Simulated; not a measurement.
# Charge state +3 of V_N-Sb_Al in AlN (F-43m), part 2 of 2

One charge state (+3) of a complex in AlN (F-43m), run in a cell of 54 host atoms with 1 site emptied and Sb put on another atom's site.

Plane-wave PAW DFT, r2SCAN; relaxation and single points of a defect supercell at fixed charge in a uniform background.

So far: The starting structure; Relaxing the atoms, r2SCAN.

## Step 3: Single point

Level of this step: plane-wave PAW DFT, r2SCAN; single point of a charged defect supercell on the structure relaxed with r2SCAN; PAW set soft_1.

Defect states can disperse in a cell of this size, so the energy is taken again at a 2×2×2 shifted mesh, on the relaxed structure. This run also reports how far each state near the gap is spread.

The sampling is now a 2×2×2 shifted mesh.

qp3.point/input.yaml

```yaml
crystal:
  checkpoint: "../qp3.relax.run"
  host: checkpoint
total_charge: 3
basis:
  ecutwfc: 500
  xc_grid: 2
hamiltonian:
  xc: r2scan
  pseudopotentials: { kind: paw, paw: { folder: soft_1 } }
kpoints:
  mp_grid: { grid: [2, 2, 2], shift: [0.5, 0.5, 0.5] }
scf:
  occupations: { method: fermi_dirac, width: 0.01 }
  max_iter: 60
output:
  forces: true
  eigenvalues: true
  charged_corrections:
    epsilon: 4.64
    static_epsilon: 8.51
    defect_position: [0.375, 0.375, 0.541667]
  eigenstates: { localisation: true }
  populations: true
checkpoint:
  read: "../qp3.relax.run"
  write: "../qp3.point.run"
  compress: false
  write_wavefunctions: false
  write_every: 100000
```

Run with:

```sh
$ dft run input.yaml --threads 4 --pin off --max-ram 7536MiB --backend cpu --events-out ev --progress --plain --runs-dir out
```

Numbers of over 12 decimals in the logs are rounded to 6 here.

The log of the run:

```text
[...]
crystal.checkpoint: the structure is that of <dir>, a `relax` run, at its step 6: its result, under r2scan at a charge of 3 e; 53 atoms read, 0 with a starting moment; crystal.structure_sha256 for this input is
[...]
Crystal: 53 atoms, lattice volume = 563.102 Å³
Basis set: ecut = 500 eV, 14331 PW (Γ), exchange–correlation on 144×144×144 points (8 copies of the dense FFT grid, shifted against one another)
Bands: 163, of which v1, the nominal top of the filled ones, is band 110 counted from 1 (109 counted from 0)
Symmetry: 1 space group operations
[...]
k-points: 4 of 8 (time reversal used)
[...]
SCF iter   8: F=-30661.120170 eV  HF=-30661.120170 eV  |F-HF|=1.71e-9  |Δ(HF+E_count)|=  4.04e-10  Δρ=1.22e-6  dr2=9.22e-9  dr2_τ=9.38e-10  ethr=4.55e-11  ⟨swp⟩=4.0  Hψ=1931  notcnv=0
SCF 1 converged in 8 iterations: F = -30661.120170 eV  dr2 = 9.22e-9
[...]
SCF converged after 8 iterations
Free energy (F): -30661.120170 eV
[...]
Internal energy: -30661.120170 eV  (E = F + TS)
E sigma→0 (E₀):  -30661.120170 eV
Fermi energy:    8.587858 eV
[...]
--- Forces (eV/Å), atoms counted from 1 ---
  atom   1  Al     0.03465830     0.03643859     0.04753986
  atom   2  N     -0.03425061    -0.03295786    -0.04614177
  [... 7 atoms left out ...]
  atom  10  N      0.01591639    -0.04594019    -0.02144310
  [... 1 atom left out ...]
  atom  12  N      0.01718811    -0.03210205    -0.00829826
  [... 9 atoms left out ...]
  atom  22  N     -0.04558835     0.01429950    -0.02267657
  [... 1 atom left out ...]
  atom  24  N     -0.02952357     0.01794112    -0.00968167
  [... 2 atoms left out ...]
  atom  27  Al     0.01950905     0.02107969    -0.02923616
  atom  28  Sb    -0.01874746    -0.01568056    -0.02382117
  atom  29  N      0.01888575     0.01855169    -0.00569865
  [... 2 atoms left out ...]
  atom  32  Al     0.06431491    -0.09030514     0.05784887
  [... 6 atoms left out ...]
  atom  39  N     -0.01866465    -0.08977238     0.01539932
  [... 4 atoms left out ...]
  atom  44  Al    -0.08889106     0.06136252     0.05681180
  [... 9 atoms left out ...]
  max |Σ_I F_I| component: 1.15e-2 eV/Å
--- Charged-cell corrections in eV (Makov–Payne, q = +3.000 e, ε = 4.640 of the electrons, 8.510 with the ions) ---
[...]
E_corr1          = +4.884539  (monopole, q²α_M/2εL)
  F Makov-Payne    = n/a  (the rows are of the electrons' constant alone; dft place-levels tells what screens the charge)
[...]
--- Band table (eV) ---
[...]
[... further k-points left out ...]
--- Löwdin populations: 53 sites ---
  site symbol       q [e]
     0     Al      1.8540
     1      N      6.0207
  [... 7 atoms left out ...]
     9      N      6.0178
  [... 1 atom left out ...]
    11      N      5.9533
  [... 9 atoms left out ...]
    21      N      6.0178
  [... 1 atom left out ...]
    23      N      5.9532
  [... 2 atoms left out ...]
    26     Al      1.9075
    27     Sb     13.5485
    28      N      5.9554
  [... 2 atoms left out ...]
    31     Al      1.9157
  [... 6 atoms left out ...]
    38      N      6.0160
  [... 4 atoms left out ...]
    43     Al      1.9156
  [... 9 atoms left out ...]
  spilling = 0.007490 (of n_electrons = 220.000000)
```

Run time: 31 s. Hardware: 4 threads of Intel Xeon Platinum 8223CL at 3.00GHz (Skylake/Cascade Lake), shared host; peak memory 2.6 GiB.

In the SCF lines HF is the Harris–Foulkes energy and dr2 the Hartree energy of the density residual, in eV; the loop may stop once dr2 is under the threshold and the program's other checks hold. Hψ counts applications of the Hamiltonian.

Under r2SCAN at a 2×2×2 shifted mesh the largest force component on this structure is 0.11 eV/Å, so it isn't at rest in these settings.

From eigenstates.tsv, first k-point; energies on the run's zero. The participation number counts the atoms that a state is spread over, of 53; bands count from 0.

```tsv
spin	band	energy (eV)	occupation	participation	largest share on	share
both	104	6.617	2.00	22.9	N6	0.10
both	105	6.620	2.00	27.5	N37	0.06
both	106	6.695	2.00	26.2	N14	0.06
both	107	6.707	2.00	24.5	N4	0.08
both	108	6.956	2.00	21.4	N37	0.09
both	109	6.967	2.00	21.3	N51	0.09
both	110	10.592	0.00	10.3	Sb28	0.20
both	111	10.941	0.00	11.8	Sb28	0.17
both	112	11.006	0.00	9.4	Sb28	0.26
both	113	11.921	0.00	40.5	Al27	0.05
both	114	12.047	0.00	36.1	Al32	0.06
```

Under r2SCAN at the first k-point of a 2×2×2 shifted mesh, the highest filled state is spread over 21 of 53 atoms, and the lowest empty one, 3.62 eV above it, is spread over 10 of 53 atoms.

Valence electrons by atom (Löwdin), nearest atoms first, with the excess over far atoms of the same element, which can also hold differences between inequivalent host sites (the log counts sites from 0):

```tsv
atom	distance from the centre (Å)	electrons	excess
Sb28	0.70	13.549	-
N29	2.41	5.955	-0.070
N24	2.42	5.953	-0.072
N12	2.42	5.953	-0.072
Al44	2.63	1.916	0.061
Al32	2.63	1.916	0.061
Al27	2.65	1.907	0.053
N39	3.22	6.016	-0.009
```

From the caveats of place-levels on the r2SCAN run of this state at a 2×2×2 shifted mesh, each cut to its opening words:

- charge +3: it parts from the run at its places by a charge that spreads by about 1.7 Å along one vector (1.3 Å or more is wide), by its potential at epsilon 4.64, taken [...]
- charge +3: its alignment with the host at atomic sites is doubtful: the mean over the far sites moves by -0.0518 eV from their farther parts to their nearer, more than [...]

## Step 4: Outcome

* charge: +3
* total moment: none, the run has no spin polarisation
* energy gained in the first finished relaxation of this state as set up: 3.70 eV, from the randomly displaced start
* largest displacement from the ideal sites: 0.29 Å
* atoms nearest to the centre: Sb 0.70, N 2.41, N 2.42, N 2.42, Al 2.63, Al 2.63, Al 2.65 Å
* highest filled state at the first k-point: spread over 21 of 53 atoms
* lowest empty state at the first k-point: 3.62 eV above it, spread over 10 of 53 atoms

In words: At charge +3 the cell relaxes by 3.70 eV from its start (a figure that depends in part on that start) in its first finished relaxation; after the last one (r2SCAN) atoms stand up to 0.29 Å from the ideal sites; at the first k-point the highest filled state is spread over 21 of 53 atoms and the lowest empty one lies 3.62 eV above it. place-levels (r2SCAN) holds charge +3 at 0 μB (lowest) and 2 μB (2.43 eV over the lowest), and puts (+3/+2) at 1.51 eV above the valence top, with a gap of 3.92 eV. The energy fell by 3.699 eV from the randomly displaced start; against the sites as typed, Al27 ends farthest off, by 0.29 Å, once the mean shift is taken out. Against a neutral run at the same places, place-levels reads the difference in charge as wide (1.70 Å where it is widest against the cell, wide from 1.31 Å); the carrier so read can be that of either run. Keep in mind: r2SCAN makes the gap too small and tends to spread out bound carriers; spin–orbit coupling, which can matter with heavy atoms, is left out; force components of up to 0.11 eV/Å remain in a run at the final settings.

[Logs are printed without paths, hosts, clocks, repeated set-up lines and the standing remarks that a program may print on its own settings, such as how far it seeks lower states.]

[Hosts, paths, dates, database ids (printed as entryN), source tags and the programs' standing remarks are cut or masked in the printed files.]

[A defect's name tells the site on which it was built; relaxed atoms can leave that site.]

[For some hosts the program warned that the k-mesh of the response run may be too coarse for force constants and the static dielectric constant; such warnings are not shown here.]
